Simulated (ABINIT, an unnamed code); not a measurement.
# Quasiparticle gap of SnSe2 (P-3m1) in ABINIT

Aim: the G0W0 gap of SnSe2 (P-3m1) on PBE, step by step.

Main program and level: ABINIT 10.8.3; PBE and many-body steps on it, plane waves.

**Experimental background.**

- Gap 1.21 ± 0.04 eV: quasiparticle gap from STS band edges on large flat area; scanning tunneling spectroscopy, log dI/dV edge fit; 77.6 K; bulk crystal (n-type SnSe2 region of partially converted crystal) (“Lateral heterostructures formed by thermally converting n-type SnSe2 to p-type SnSe”, 2018, arxiv:1804.01202).

- Gap 1 eV: indirect gap from optical absorption (approximate); optical absorption; bulk crystal (quoted in “Lateral heterostructures formed by thermally converting n-type SnSe2 to p-type SnSe”, 2018, arxiv:1804.01202).

- Gap 1.207 eV: direct band-edge excitonic transition; piezoreflectance; 300 K; bulk crystal (CVT-grown single crystal) (“Temperature Dependent Excitonic Transition Energy and Enhanced Electron-Phonon Coupling in Layered Ternary SnS2-xSex Semiconductors with Fully Tunable Stoichiometry”, 2021, pmc:8069899).

## Step 1: Starting point

It takes space group P-3m1 (No. 164, trigonal). Conventional cell: a = 3.811 Å, b = 3.811 Å, c = 6.136 Å, α = 90.00°, β = 90.00°, γ = 120.00°. Nearest to Sn lie 6 Se at 2.68 Å. Nearest to Se lie 3 Sn at 2.68 Å. Farther neighbours and most contacts between anions are not listed.

As a file:

```cif
data_structure
_symmetry_space_group_name_H-M 'P-3m1'
_symmetry_Int_Tables_number 164
_cell_length_a 3.8110
_cell_length_b 3.8110
_cell_length_c 6.1360
_cell_angle_alpha 90.000
_cell_angle_beta 90.000
_cell_angle_gamma 120.000
_cell_volume 77.18
loop_
_atom_site_label
_atom_site_type_symbol
_atom_site_symmetry_multiplicity
_atom_site_Wyckoff_symbol
_atom_site_fract_x
_atom_site_fract_y
_atom_site_fract_z
_atom_site_occupancy
Sn1 Sn 1 a 0.00000 0.00000 0.00000 1
Se1 Se 2 d 0.33333 0.66667 0.24900 1
```

The cell and positions come from the Crystallography Open Database and are kept as given unless a step says otherwise.

## Step 2: Ground state

This step: ABINIT 10.8.3; DFT, PBE, plane waves, norm-conserving pseudopotentials.

The ground-state density comes first.

Contents of run.abi:

```
acell 3*1.0 Angstrom
rprim 
  3.810999999987 0.000000000003 0.000000000000
  -1.905499999996 3.300422813810 0.000000000000
  0.000000000000 0.000000000000 6.136000000000
ntypat 2
znucl 50 34
natom 3
typat 1 2 2
xred 
  0.000000000000 0.000000000000 0.000000000000
  0.333333333333 0.666666666667 0.249000000000
  0.666666666667 0.333333333333 0.751000000000
pp_dirpath "pseudos"
pseudos "Sn.upf, Se.upf"
ecut 48
ngkpt 6 6 4
nshiftk 1
shiftk 0 0 0
kptopt 1
chksymbreak 0
nband 40
occopt 1
tolvrs 1e-10
nstep 60
prtwf 0
optforces 0
optstress 0
indata_prefix "in"
outdata_prefix "out"
tmpdata_prefix "tmp"
```

Run with:

```console
> OMP_NUM_THREADS=1 mpirun -n 8 abinit run.abi > log
```

Numbers of over 12 decimals in the logs are rounded to 6 here.

Log:

```text
.Version 10.8.3 of ABINIT. v10.8.2 released Aug 2026.

 Symmetries : space group P-3 m 1 (#164); Bravais hP (primitive hexag.)
================================================================================
 Values of the parameters that define the memory need of the present run
     intxc =       0    ionmov =       0      iscf =       7    lmnmax =       6
     lnmax =       6     mgfft =      75  mpssoang =       3    mqgrid =    3617
     natom =       3  nloc_mem =       1    nspden =       1   nspinor =       1
    nsppol =       1      nsym =      12    n1xccc =    2501    ntypat =       2
    occopt =       1   xclevel =       2
-    mband =          40        mffmem =           1         mkmem =           3
       mpw =        8310          nfft =      172800          nkpt =          24
================================================================================
  Rough estimation (10% accuracy) of disk space for files :
================================================================================

--------------------------------------------------------------------------------
------------- Echo of variables that govern the present computation ------------
--------------------------------------------------------------------------------
 -outvars: echo values of preprocessed input variables --------
            acell      1.8897261259E+00  1.8897261259E+00  1.8897261259E+00 Bohr

      chksymbreak           0
             ecut      4.80000000E+01 Hartree
-          fftalg         312

              ixc     -101130
              kpt      0.00000000E+00  0.00000000E+00  0.00000000E+00
                       1.66666667E-01  0.00000000E+00  0.00000000E+00
                       3.33333333E-01  0.00000000E+00  0.00000000E+00
                       5.00000000E-01  0.00000000E+00  0.00000000E+00
                       1.66666667E-01  1.66666667E-01  0.00000000E+00
                       3.33333333E-01  1.66666667E-01  0.00000000E+00
                       3.33333333E-01  3.33333333E-01  0.00000000E+00
                       0.00000000E+00  0.00000000E+00  2.50000000E-01
                       1.66666667E-01  0.00000000E+00  2.50000000E-01
   [... 13 further rows ...]
                       3.33333333E-01  1.66666667E-01  5.00000000E-01
                       3.33333333E-01  3.33333333E-01  5.00000000E-01
         kptrlatt        6    0    0      0    6    0      0    0    4
          kptrlen      4.32104776E+01
P           mkmem           3
            natom           3
            nband          40
            ngfft          48      48      75
             nkpt          24
            nstep          60
             nsym          12
           ntypat           2
              occ      2.000000  2.000000  2.000000  2.000000  2.000000  2.000000
                       2.000000  2.000000  2.000000  2.000000  2.000000  2.000000
                       2.000000  2.000000  2.000000  2.000000  2.000000  2.000000
                       2.000000  2.000000  2.000000  2.000000  2.000000  2.000000
                       2.000000  2.000000  2.000000  2.000000  2.000000  2.000000
                       2.000000  2.000000  2.000000  2.000000  2.000000  0.000000
                       0.000000  0.000000  0.000000  0.000000
        optforces           0
        optstress           0
            prtwf           0
            rprim      3.8110000000E+00  3.0000000000E-12  0.0000000000E+00
[...]
spgroup         164

           tolvrs      1.00000000E-10

             xred      0.0000000000E+00  0.0000000000E+00  0.0000000000E+00
[...]
znucl       50.00000   34.00000

================================================================================

 chkinp: Checking input parameters for consistency.

================================================================================
== DATASET  1 ==================================================================
-   mpi_nproc: 8, omp_nthreads: 1 (-1 if OMP is not activated)

--- !DatasetInfo
iteration_state: {dtset: 1, }
dimensions: {natom: 3, nkpt: 24, mband: 40, nsppol: 1, nspinor: 1, nspden: 1, mpw: 8310, }
cutoff_energies: {ecut:  48.0, pawecutdg:  -1.0, }
electrons: {nelect:   7.00000000E+01, charge:   0.00000000E+00, occopt:   1.00000000E+00, tsmear:   1.00000000E-02, }

 Real(R)+Recip(G) space primitive vectors, cartesian coordinates (Bohr,Bohr^-1):
 R(1)=  7.2017463  0.0000000  0.0000000  G(1)=  0.1388552  0.0801681  0.0000000
 R(2)= -3.6008731  6.2368952  0.0000000  G(2)=  0.0000000  0.1603362  0.0000000
 R(3)=  0.0000000  0.0000000 11.5953595  G(3)=  0.0000000  0.0000000  0.0862414
 Unit cell volume ucvol=  5.2082339E+02 bohr^3
 Angles (23,13,12)=  9.00000000E+01  9.00000000E+01  1.20000000E+02 degrees

 getcut: wavevector=  0.0000  0.0000  0.0000  ngfft=  48  48  75
         ecut(hartree)=     48.000   => boxcut(ratio)=   2.04626

--- Pseudopotential description ------------------------------------------------
- Sn Generated using ONCVPSP code by D. R. Hamann
- 50.00000  22.00000  171031                  znucl, zion, pspdat
12 -101130 2 -1 1628                          pspcod,pspxc,lmax,lloc,mmax
     nproj     2     2     2
  pspatm : epsatm=   27.31087254
         --- l  ekb(1:nproj) -->
[...]
pspatm: atomic psp has been read  and splines computed

- Se Generated using ONCVPSP code by D. R. Hamann
- 34.00000  24.00000  171031                  znucl, zion, pspdat
12 -101130 2 -1 1214                          pspcod,pspxc,lmax,lloc,mmax
     nproj     2     2     2
  pspatm : epsatm=   25.39064422
         --- l  ekb(1:nproj) -->
[...]
pspatm: atomic psp has been read  and splines computed

   5.46645127E+03                                ecore*ucvol(ha*bohr**3)
--------------------------------------------------------------------------------

_setup2: Arith. and geom. avg. npw (full set) are    8271.965    8271.953

================================================================================

--- !BeginCycle
iteration_state: {dtset: 1, }
solver: {iscf: 7, nstep: 60, nline: 4, wfoptalg: 0, }
tolerances: {tolvrs: 1.00E-10, }

     iter   Etot(hartree)      deltaE(h)  residm     vres2
 ETOT  1  -894.16323327138    -8.942E+02 1.191E+00 2.258E+02
 ETOT  2  -898.11411757450    -3.951E+00 2.113E-02 1.369E+02
 ETOT  3  -898.12522907450    -1.111E-02 1.248E-02 3.899E+01
 ETOT  4  -898.12694945592    -1.720E-03 2.601E-02 1.056E+01
 ETOT  5  -898.12801655194    -1.067E-03 7.958E-04 6.610E-01
 ETOT  6  -898.12806439652    -4.784E-05 5.887E-05 1.458E-02
 ETOT  7  -898.12806559767    -1.201E-06 1.000E-04 4.229E-04
 ETOT  8  -898.12806563533    -3.766E-08 3.236E-05 7.305E-05
 ETOT  9  -898.12806564093    -5.603E-09 6.002E-05 1.368E-06
 ETOT 10  -898.12806564113    -1.905E-10 1.932E-05 4.205E-08
 ETOT 11  -898.12806564108     4.457E-11 3.580E-05 3.842E-09
 ETOT 12  -898.12806564104     4.184E-11 1.121E-05 7.379E-10
 ETOT 13  -898.12806564102     1.683E-11 2.092E-05 3.838E-11

 At SCF step   13       vres2   =  3.84E-11 < tolvrs=  1.00E-10 =>converged.

--- !ResultsGS
iteration_state: {dtset: 1, }
comment   : Summary of ground state results
lattice_vectors:
- [  7.2017463,   0.0000000,   0.0000000, ]
- [ -3.6008731,   6.2368952,   0.0000000, ]
- [  0.0000000,   0.0000000,  11.5953595, ]
lattice_lengths: [   7.20175,    7.20175,   11.59536, ]
lattice_angles: [ 90.000,  90.000, 120.000, ] # degrees, (23, 13, 12)
lattice_volume:   5.2082339E+02
convergence: {deltae:  1.683E-11, res2:  3.838E-11, residm:  2.092E-05, diffor:  0.000E+00, }
etotal    :  -8.98128066E+02
entropy   :   0.00000000E+00
fermie    :   2.07145501E-01
cartesian_stress_tensor: null
pressure_GPa: null
xred      :
- [  0.0000E+00,   0.0000E+00,   0.0000E+00, Sn]
- [  3.3333E-01,   6.6667E-01,   2.4900E-01, Se]
- [  6.6667E-01,   3.3333E-01,   7.5100E-01, Se]
cartesian_forces: null
force_length_stats: {min: null, max: null, mean: null, }

 Integrated electronic density in atomic spheres:
 ------------------------------------------------
 Atom  Sphere_radius  Integrated_density
[...]
2        2.00000         21.25035250
    3        2.00000         21.25035250
================================================================================

 ----iterations are completed or convergence reached----

 Mean square residual over all n,k,spin=   23.942E-09; max=  20.922E-06
 reduced coordinates (array xred) for    3 atoms
       0.000000000000      0.000000000000      0.000000000000
       0.333333333333      0.666666666667      0.249000000000
       0.666666666667      0.333333333333      0.751000000000
 rms dE/dt=  0.0000E+00; max dE/dt=  0.0000E+00; dE/dt below (all hartree)
    1       0.000000000000      0.000000000000      0.000000000000
    2       0.000000000000      0.000000000000      0.000000000000
    3       0.000000000000      0.000000000000      0.000000000000

 cartesian coordinates (angstrom) at end:
    1      0.000000     0.000000     0.000000
    2     -1.67e-12     2.200282     1.527864
    3      1.905500     1.100141     4.608136
 length scales=  1.889726125908  1.889726125908  1.889726125908 bohr
              =  1.000000000000  1.000000000000  1.000000000000 angstroms
 prteigrs : about to open file out_EIG
 Fermi (or HOMO) energy (hartree) =   0.20715   Average Vxc (hartree)=  -0.36803
 Eigenvalues (hartree) for nkpt=  24  k points:
 kpt#   1, nband= 40, wtk=  0.00694, kpt=  0.0000  0.0000  0.0000 (reduced coord)
  -7.40558   -7.40558   -5.18192   -5.18192   -5.18192   -5.18192   -5.18019   -5.18018
  -4.54362   -2.91858   -2.91858   -2.91848   -1.51382   -1.51382   -1.51381   -1.51381
  -1.51224   -1.51224   -1.51222   -1.51222   -1.51167   -1.51167   -0.57512   -0.57512
  -0.57379   -0.57323   -0.57323   -0.30713   -0.24185   -0.01565    0.18187    0.18187
   0.19291    0.19291    0.20715    0.24756    0.31615    0.37814    0.37814    0.50655
 prteigrs : prtvol=0 or 1, do not print more k-points.

--- !EnergyTerms
iteration_state     : {dtset: 1, }
comment             : Components of total free energy in Hartree
kinetic             :  3.69681859441627E+02
hartree             :  3.69199353145286E+02
xc                  : -8.47663690546012E+01
Ewald energy        : -3.93006523174324E+02
psp_core            :  1.04957867612685E+01
local_psp           : -9.90501329259943E+02
non_local_psp       : -1.79230843500336E+02
total_energy        : -8.98128065641022E+02
total_energy_eV     : -2.44393096925136E+04
band_energy         : -1.54133039098926E+02

== END DATASET(S) ==============================================================
================================================================================

 -outvars: echo values of variables after computation  --------
           etotal     -8.9812806564E+02
            nband          40
             nkpt          24
          spgroup         164
 [... the other variables as echoed above ...]

 Calculation completed.
```

It took 94 s on 8 MPI ranks of Intel Xeon Platinum 8259CL at 2.50GHz (Skylake/Cascade Lake), shared host; peak memory 1.1 GiB; 12 min of CPU time.

This step gave:

```yaml
total_energy: -24439.3097 eV
gap: 0.8191 eV
k_of_the_valence_top: 0, 0, 0
k_of_the_conduction_bottom: 0.5, 0, 0.25
least_direct_gap: 1.100 eV
```

The gap is indirect, with the least direct gap 0.28 eV higher.

(Part 1 of 3 ends here.)

[Paths, hosts, dates, memory and timing lines, banners, echoed tables and standing remarks are left out of the program output.]

[Logs are printed without paths, hosts, clocks, repeated set-up lines and the standing remarks that a program may print on its own settings, such as how far it seeks lower states.]

[Runs of the session that timed out or met a known fault of the program may be left out.]

[Hosts, paths, dates, database ids (printed as entryN), source tags and the programs' standing remarks are cut or masked in the printed files.]

[G0W0 gaps are taken among the corrected bands and points alone; a level outside them can change the order at an edge.]

[Where the unnamed code stands beside ABINIT at settings called matched, ABINIT's density can come from a denser mesh and the files from another edition; pairs whose starting gaps differed by over 0.03 eV were left out, so agreement reads better than it is.]
